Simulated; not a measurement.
**Strain and the band edges of Ga2O3**

Wanted: volume and shear deformation potentials of Ga2O3, with elastic constants from the same runs. The cell was relaxed beforehand at this level; its volume lies 4.2 % under that of the starting entry.

Program: an electronic-structure code. Level of theory: DFT PBEsol, scalar-relativistic, plane waves, PAW; PAW set soft_1. Results are calculated unless marked as measured.

This is a report of a sequence of runs, with most program output left out.

**1. The structure**

The structure is orthorhombic, space group Cmcm (No. 63). The conventional cell has a = 2.789 Å, b = 9.276 Å, c = 7.150 Å, α = 90.00°, β = 90.00°, γ = 90.00°. Nearest to Ga lie 6 O at 1.95 to 2.14 Å. Nearest to Ga lie 6 O at 1.97 to 2.04 Å. Nearest to O lie 4 Ga at 1.97 to 2.14 Å. Nearest to O lie 4 Ga at 1.95 to 2.04 Å. Farther neighbours and most contacts between anions are not listed.

**2. Tight relaxation**

The runs that follow take small differences, which need a base closer to rest than an ordinary relaxation gives.

Input file input.yaml:

```yaml
crystal:
  lattice:
    - [1.394416882, -4.6378513661, 0.0]
    - [1.394416882, 4.6378513661, 0.0]
    - [0.0, 0.0, 7.1500988873]
  atoms:
    - { symbol: Ga, position: [0.2483600137, 0.7516399863, 0.75] }
    - { symbol: Ga, position: [0.7516399863, 0.2483600137, 0.25] }
    - { symbol: Ga, position: [0.0, 0.0, 0.0] }
    - { symbol: Ga, position: [0.0, 0.0, 0.5] }
    - { symbol: O, position: [0.361811124, 0.638188876, 0.4257830861] }
    - { symbol: O, position: [0.638188876, 0.361811124, 0.5742169139] }
    - { symbol: O, position: [0.638188876, 0.361811124, 0.9257830861] }
    - { symbol: O, position: [0.361811124, 0.638188876, 0.0742169139] }
    - { symbol: O, position: [0.1053243998, 0.8946756002, 0.25] }
    - { symbol: O, position: [0.8946756002, 0.1053243998, 0.75] }
kpoints:
  mp_grid: { grid: [8, 8, 4] }
hamiltonian:
  xc: pbesol
  pseudopotentials: { kind: paw, paw: { folder: soft_1 }, xc_functional: pbe }
scf:
  occupations: { method: fixed }
output:
  forces: true
  stress: true
  eigenvalues: true
basis:
  ecutwfc: 600.0
relax:
  adjacent_minimum: "off"
  f_tol: 0.001
  max_steps: 60
  cell: { stress_tol: 0.01 }
```

Command:

```bash
$ dft run input.yaml --threads 8 --pin off --max-ram 16384MiB --backend cpu --events-out ev --progress --plain --runs-dir out
```

The job ended after 19 s (8 threads of Arm Neoverse V1, shared host; peak memory 0.97 GiB).

Little changed from the start: no atom moved by 0.005 Å and no cell edge by 0.1 %.

Numbers from this step:

```
free energy                         : -18339.3729 eV
pressure                            : -2.92e-4 GPa
energy per atom                     : -1833.9373 eV
volume per atom                     : 9.248 Å³/atom
VBM k                               : 0, 0.125, 0
CBM k                               : 0, 0, 0
gap on the ground-state mesh        : 1.488 eV
direct gap on the ground-state mesh : 1.530 eV
```

**3. Effective masses**

The curvature is taken from levels at small steps around each extremum, in 13 directions and at two step lengths.

Input file input.yaml:

```yaml
crystal:
  lattice:
    - [1.3945063439, -4.6378432541, 0.0]
    - [1.3945063439, 4.6378432541, 0.0]
    - [0.0, 0.0, 7.1493966736]
  atoms:
    - { symbol: Ga, position: [0.2483981995, 0.7516018005, 0.75] }
    - { symbol: Ga, position: [0.7516018005, 0.2483981995, 0.25] }
    - { symbol: Ga, position: [0.0, 0.0, 0.0] }
    - { symbol: Ga, position: [0.0, 0.0, 0.5] }
    - { symbol: O, position: [0.3618103884, 0.6381896116, 0.42580924] }
    - { symbol: O, position: [0.6381896116, 0.3618103884, 0.57419076] }
    - { symbol: O, position: [0.6381896116, 0.3618103884, 0.92580924] }
    - { symbol: O, position: [0.3618103884, 0.6381896116, 0.07419076] }
    - { symbol: O, position: [0.1052975012, 0.8947024988, 0.25] }
    - { symbol: O, position: [0.8947024988, 0.1052975012, 0.75] }
kpoints:
  mp_grid: { grid: [8, 8, 4] }
hamiltonian:
  xc: pbesol
  pseudopotentials: { kind: paw, paw: { folder: soft_1 }, xc_functional: pbe }
scf:
  occupations: { method: gaussian, width: 0.01 }
  n_extra_bands: 16
output:
  eigenvalues: true
  eigenstates:
    kpoints:
      - [0.0, 0.0, 0.0]
      - [0.001775541, 0.001775541, 0.0]
      - [-0.005905085, 0.005905085, 0.0]
      - [0.0, 0.0, 0.009102895]
      - [-0.002920029, 0.005431023, 0.0]
      - [0.005431023, -0.002920029, 0.0]
      - [0.001255497, 0.001255497, 0.006436718]
      - [0.001255497, 0.001255497, -0.006436718]
      [... 98 more points cut here ...]
basis:
  ecutwfc: 600.0
checkpoint:
  read: start.run
  write: ck
  compress: false
  write_wavefunctions: false
  write_every: 100000
```

Wall time 11 s (8 threads); peak memory 0.96 GiB; 84 s of CPU time.

This step gave:

- gap: 1.482 eV
- least direct gap at the extrema: 1.530 eV

Principal masses from central differences at 0.008 and 0.03 1/Å; none where several bands meet, where no mass tensor could be fitted or where the gap at the point is too small for a parabola. Band extrema:

| band | point | k1 | k2 | k3 | valleys in the zone | degeneracy | E - E_VBM (eV) | direct gap there (eV) | m1 (m_e) | m2 (m_e) | m3 (m_e) | DOS mass of one valley (m_e) | conductivity mass (m_e) | non-parabolicity (1/eV) |
| --- | --- | --- | --- | --- | --- | --- | --- | --- | --- | --- | --- | --- | --- | --- |
| conduction | Γ | 0 | 0 | 0 | 1 | 1 | 1.482 | 1.53 | 0.175 | 0.185 | 0.196 | 0.185 | 0.185 | - |
| valence | Γ-SIGMA_0 0.21 | 0.0572 | 0.0562 | 0 | 2 | 1 | 0 | 2.469 | 0.551 | 2.34 | 4.92 | 1.85 | 1.23 | - |

The refined gap is 1.482 eV, 6 meV under the value on the ground-state mesh, which misses an extremum.

**4. Strained cell: uniform, +0.5 %**

Uniform scaling of the cell gives the volume potentials and the stiffness against it.

The cell differs from the one that the last finished run ended in (a 4.843 → 4.867 Å, b 4.843 → 4.867 Å, c 7.149 → 7.185 Å).

Input file input.yaml:

```yaml
crystal:
  lattice:
    - [1.4014788756, -4.6610324704, 0.0]
    - [1.4014788756, 4.6610324704, 0.0]
    - [0.0, 0.0, 7.1851436569]
  atoms:
    - { symbol: Ga, position: [0.2483981995, 0.7516018005, 0.75] }
    - { symbol: Ga, position: [0.7516018005, 0.2483981995, 0.25] }
    - { symbol: Ga, position: [0.0, 0.0, 0.0] }
    - { symbol: Ga, position: [0.0, 0.0, 0.5] }
    - { symbol: O, position: [0.3618103884, 0.6381896116, 0.42580924] }
    - { symbol: O, position: [0.6381896116, 0.3618103884, 0.57419076] }
    - { symbol: O, position: [0.6381896116, 0.3618103884, 0.92580924] }
    - { symbol: O, position: [0.3618103884, 0.6381896116, 0.07419076] }
    - { symbol: O, position: [0.1052975012, 0.8947024988, 0.25] }
    - { symbol: O, position: [0.8947024988, 0.1052975012, 0.75] }
kpoints:
  mp_grid: { grid: [8, 8, 4] }
hamiltonian:
  xc: pbesol
  pseudopotentials: { kind: paw, paw: { folder: soft_1 }, xc_functional: pbe }
scf:
  occupations: { method: gaussian, width: 0.01 }
  n_extra_bands: 10
output:
  forces: true
  stress: true
  eigenvalues: true
  eigenstates:
    kpoints:
      - [0.0, 0.0, 0.0]
      - [-0.057208004, -0.056164677, 0.0]
      - [-0.056164677, -0.057208004, 0.0]
  write_potential: true
  volumetric_format: npy
basis:
  ecutwfc: 600.0
relax:
  adjacent_minimum: "off"
  f_tol: 0.002
  max_steps: 30
```

Elapsed: 26 s, on 8 threads; peak memory 0.97 GiB.

Step by step:

| step | energy less that of the first step (eV) | largest force component (eV/Å) |
| --- | --- | --- |
| 1 | 0.0000 | 0.0911 |
| 2 | -0.0009 | 0.0711 |
| 3 | -0.0018 | 0.0092 |
| 4 | -0.0018 | 0.0039 |
| 5 | -0.0018 | 0.0007 |

The run keeps the 8 symmetry operations that it works with, so distortions that break them were not tested.

The atoms that moved most (Å):

| atom | dx | dy | dz | length |
| --- | --- | --- | --- | --- |
| O10 | 0.000 | 0.010 | 0.000 | 0.010 |
| O9 | 0.000 | -0.010 | 0.000 | 0.010 |
| O6 | 0.000 | 0.007 | 0.001 | 0.007 |
| O8 | 0.000 | -0.007 | 0.001 | 0.007 |
| O5 | 0.000 | -0.007 | -0.001 | 0.007 |
| O7 | 0.000 | 0.007 | -0.001 | 0.007 |

Final coordinates:

```xyz
10
Lattice="1.4015 -4.6610 0.0000 1.4015 4.6610 0.0000 0.0000 0.0000 7.1851" Properties=species:S:1:pos:R:3 pbc="T T T"
Ga    1.4015    2.3456    5.3889
Ga    1.4015   -2.3456    1.7963
Ga    0.0000    0.0000    0.0000
Ga    0.0000    0.0000    3.5926
O     1.4015    1.2815    3.0587
O     1.4015   -1.2815    4.1264
O     1.4015   -1.2815    6.6513
O     1.4015    1.2815    0.5338
O     1.4015    3.6693    1.7963
O     1.4015   -3.6693    5.3889
```

From the run's Fermi level; bands 1 to 44 are filled. Levels at the listed points:

| k1 | k2 | k3 | band 42 (eV) | band 43 (eV) | band 44 (eV) | band 45 (eV) | band 46 (eV) | band 47 (eV) |
| --- | --- | --- | --- | --- | --- | --- | --- | --- |
| 0 | 0 | 0 | -1.56 | -1.208 | -0.7151 | 0.6799 | 3.51 | 5.345 |
| -0.0572 | -0.0562 | 0 | -1.386 | -1.197 | -0.6734 | 1.677 | 4.004 | 5.733 |
| -0.0562 | -0.0572 | 0 | -1.386 | -1.197 | -0.6734 | 1.677 | 4.004 | 5.733 |

The pressure is -2.85 GPa.

From the first step to the last the energy fell by 0.002 eV, and the largest move was 0.010 Å (O9 and 1 other atom alike).

**5. Strained cell: uniform, -0.5 %**

The same strain reversed: the difference of the two runs gives the linear term.

The cell differs from the one that the last finished run ended in (a 4.867 → 4.819 Å, b 4.867 → 4.819 Å, c 7.185 → 7.114 Å).

Edit input.yaml of step 4 so:

```diff
@@ -2,5 +2,5 @@
   lattice:
-    - [1.4014788756, -4.6610324704, 0.0]
-    - [1.4014788756, 4.6610324704, 0.0]
-    - [0.0, 0.0, 7.1851436569]
+    - [1.3875338122, -4.6146540379, 0.0]
+    - [1.3875338122, 4.6146540379, 0.0]
+    - [0.0, 0.0, 7.1136496902]
   atoms:
```

Run time: 23 s. Hardware: 8 threads; peak memory 0.97 GiB; 2.9 min of CPU time.

Step by step:

| step | energy less that of the first step (eV) | largest force component (eV/Å) |
| --- | --- | --- |
| 1 | 0.0000 | 0.0953 |
| 2 | -0.0009 | 0.0739 |
| 3 | -0.0017 | 0.0075 |
| 4 | -0.0018 | 0.0032 |
| 5 | -0.0018 | 0.0012 |

Forces are held to the 8 operations that the run works with; a distortion that breaks them can't arise in this run.

Final coordinates:

```cif
data_structure
_symmetry_space_group_name_H-M 'P 1'
_symmetry_Int_Tables_number 1
_cell_length_a 4.8187
_cell_length_b 4.8187
_cell_length_c 7.1136
_cell_angle_alpha 90.000
_cell_angle_beta 90.000
_cell_angle_gamma 146.530
_cell_volume 91.10
loop_
_atom_site_label
_atom_site_type_symbol
_atom_site_fract_x
_atom_site_fract_y
_atom_site_fract_z
_atom_site_occupancy
Ga1 Ga 0.24841 0.75159 0.75000 1
Ga2 Ga 0.75159 0.24841 0.25000 1
Ga3 Ga 0.00000 0.00000 0.00000 1
Ga4 Ga 0.00000 0.00000 0.50000 1
O5 O 0.36112 0.63888 0.42593 1
O6 O 0.63888 0.36112 0.57407 1
O7 O 0.63888 0.36112 0.92593 1
O8 O 0.36112 0.63888 0.07407 1
O9 O 0.10426 0.89574 0.25000 1
O10 O 0.89574 0.10426 0.75000 1
```

From the run's Fermi level; bands 1 to 44 are filled. Levels at the listed points:

| k1 | k2 | k3 | band 42 (eV) | band 43 (eV) | band 44 (eV) | band 45 (eV) | band 46 (eV) | band 47 (eV) |
| --- | --- | --- | --- | --- | --- | --- | --- | --- |
| 0 | 0 | 0 | -1.696 | -1.378 | -0.8587 | 0.8108 | 3.593 | 5.513 |
| -0.0572 | -0.0562 | 0 | -1.515 | -1.363 | -0.8044 | 1.789 | 4.106 | 5.898 |
| -0.0562 | -0.0572 | 0 | -1.515 | -1.363 | -0.8044 | 1.789 | 4.106 | 5.898 |

The pressure is 3.10 GPa.

**6. Strained cell: along x, +0.5 %**

A stretch along x gives the potentials and stresses for that axis.

Edit input.yaml of step 5 so:

```diff
@@ -2,5 +2,5 @@
   lattice:
-    - [1.3875338122, -4.6146540379, 0.0]
-    - [1.3875338122, 4.6146540379, 0.0]
-    - [0.0, 0.0, 7.1136496902]
+    - [1.4014788756, -4.6378432541, 0.0]
+    - [1.4014788756, 4.6378432541, 0.0]
+    - [0.0, 0.0, 7.1493966736]
   atoms:
```

Run time: 22 s. Hardware: 8 threads; peak memory 0.96 GiB.

Hardly anything moved in the relaxation; the energy changed by under 0.2 meV an atom.

From the run's Fermi level; bands 1 to 44 are filled. Levels at the listed points:

| k1 | k2 | k3 | band 42 (eV) | band 43 (eV) | band 44 (eV) | band 45 (eV) | band 46 (eV) | band 47 (eV) |
| --- | --- | --- | --- | --- | --- | --- | --- | --- |
| 0 | 0 | 0 | -1.573 | -1.243 | -0.7553 | 0.7115 | 3.504 | 5.412 |
| -0.0572 | -0.0562 | 0 | -1.401 | -1.233 | -0.7055 | 1.704 | 4.005 | 5.8 |
| -0.0562 | -0.0572 | 0 | -1.401 | -1.233 | -0.7055 | 1.704 | 4.005 | 5.8 |

**7. Strained cell: along x, -0.5 %**

The opposite sign, so that central differences cancel the even orders.

Edit input.yaml of step 6 so:

```diff
@@ -2,4 +2,4 @@
   lattice:
-    - [1.4014788756, -4.6378432541, 0.0]
-    - [1.4014788756, 4.6378432541, 0.0]
+    - [1.3875338122, -4.6378432541, 0.0]
+    - [1.3875338122, 4.6378432541, 0.0]
     - [0.0, 0.0, 7.1493966736]
```

It took 21 s on 8 threads; peak memory 0.96 GiB; 2.6 min of CPU time.

No atom moved by 0.005 Å in the relaxation.

From the run's Fermi level; bands 1 to 44 are filled. Levels at the listed points:

| k1 | k2 | k3 | band 42 (eV) | band 43 (eV) | band 44 (eV) | band 45 (eV) | band 46 (eV) | band 47 (eV) |
| --- | --- | --- | --- | --- | --- | --- | --- | --- |
| 0 | 0 | 0 | -1.674 | -1.342 | -0.8161 | 0.7769 | 3.601 | 5.444 |
| -0.0572 | -0.0562 | 0 | -1.497 | -1.325 | -0.7701 | 1.76 | 4.106 | 5.83 |
| -0.0562 | -0.0572 | 0 | -1.497 | -1.325 | -0.7701 | 1.76 | 4.106 | 5.83 |

**8. Strained cell: along y, +0.5 %**

A stretch along y gives the potentials and stresses for that axis.

The cell differs from the one that the last finished run ended in (a 4.841 → 4.865 Å, b 4.841 → 4.865 Å).

Edit input.yaml of step 7 so:

```diff
@@ -2,4 +2,4 @@
   lattice:
-    - [1.3875338122, -4.6378432541, 0.0]
-    - [1.3875338122, 4.6378432541, 0.0]
+    - [1.3945063439, -4.6610324704, 0.0]
+    - [1.3945063439, 4.6610324704, 0.0]
     - [0.0, 0.0, 7.1493966736]
```

Wall time 30 s (8 threads); peak memory 0.97 GiB.

From the run's Fermi level; bands 1 to 44 are filled. Levels at the listed points:

| k1 | k2 | k3 | band 42 (eV) | band 43 (eV) | band 44 (eV) | band 45 (eV) | band 46 (eV) | band 47 (eV) |
| --- | --- | --- | --- | --- | --- | --- | --- | --- |
| 0 | 0 | 0 | -1.635 | -1.25 | -0.7606 | 0.7213 | 3.553 | 5.392 |
| -0.0572 | -0.0562 | 0 | -1.459 | -1.238 | -0.7146 | 1.711 | 4.05 | 5.776 |
| -0.0562 | -0.0572 | 0 | -1.459 | -1.238 | -0.7146 | 1.711 | 4.05 | 5.776 |

**9. Strained cell: along y, -0.5 %**

The cell differs from the one that the last finished run ended in (a 4.865 → 4.821 Å, b 4.865 → 4.821 Å, γ 146.7 → 146.4°).

Edit input.yaml of step 8 so:

```diff
@@ -2,4 +2,4 @@
   lattice:
-    - [1.3945063439, -4.6610324704, 0.0]
-    - [1.3945063439, 4.6610324704, 0.0]
+    - [1.3945063439, -4.6146540379, 0.0]
+    - [1.3945063439, 4.6146540379, 0.0]
     - [0.0, 0.0, 7.1493966736]
```

Run time: 28 s. Hardware: 8 threads; peak memory 0.96 GiB; 3.4 min of CPU time.

From the run's Fermi level; bands 1 to 44 are filled. Levels at the listed points:

| k1 | k2 | k3 | band 42 (eV) | band 43 (eV) | band 44 (eV) | band 45 (eV) | band 46 (eV) | band 47 (eV) |
| --- | --- | --- | --- | --- | --- | --- | --- | --- |
| 0 | 0 | 0 | -1.614 | -1.334 | -0.8101 | 0.7667 | 3.549 | 5.465 |
| -0.0572 | -0.0562 | 0 | -1.44 | -1.321 | -0.7605 | 1.752 | 4.058 | 5.854 |
| -0.0562 | -0.0572 | 0 | -1.44 | -1.321 | -0.7605 | 1.752 | 4.058 | 5.854 |

**10. Strained cell: along z, +0.5 %**

A stretch along z gives the potentials and stresses for that axis.

The cell differs from the one that the last finished run ended in (a 4.821 → 4.843 Å, b 4.821 → 4.843 Å, c 7.149 → 7.185 Å).

Edit input.yaml of step 9 so:

```diff
@@ -2,5 +2,5 @@
   lattice:
-    - [1.3945063439, -4.6146540379, 0.0]
-    - [1.3945063439, 4.6146540379, 0.0]
-    - [0.0, 0.0, 7.1493966736]
+    - [1.3945063439, -4.6378432541, 0.0]
+    - [1.3945063439, 4.6378432541, 0.0]
+    - [0.0, 0.0, 7.1851436569]
   atoms:
```

The job ended after 23 s (8 threads; peak memory 0.96 GiB; 2.9 min of CPU time).

(Continued in part 2 of 2.)

[Launcher and loader lines and one remark on files are left out of these logs.]

[Logs are printed without paths, hosts, clocks, repeated set-up lines and the standing remarks that a program may print on its own settings, such as how far it seeks lower states.]

[Hosts, paths, dates, database ids (printed as entryN), source tags and the programs' standing remarks are cut or masked in the printed files.]
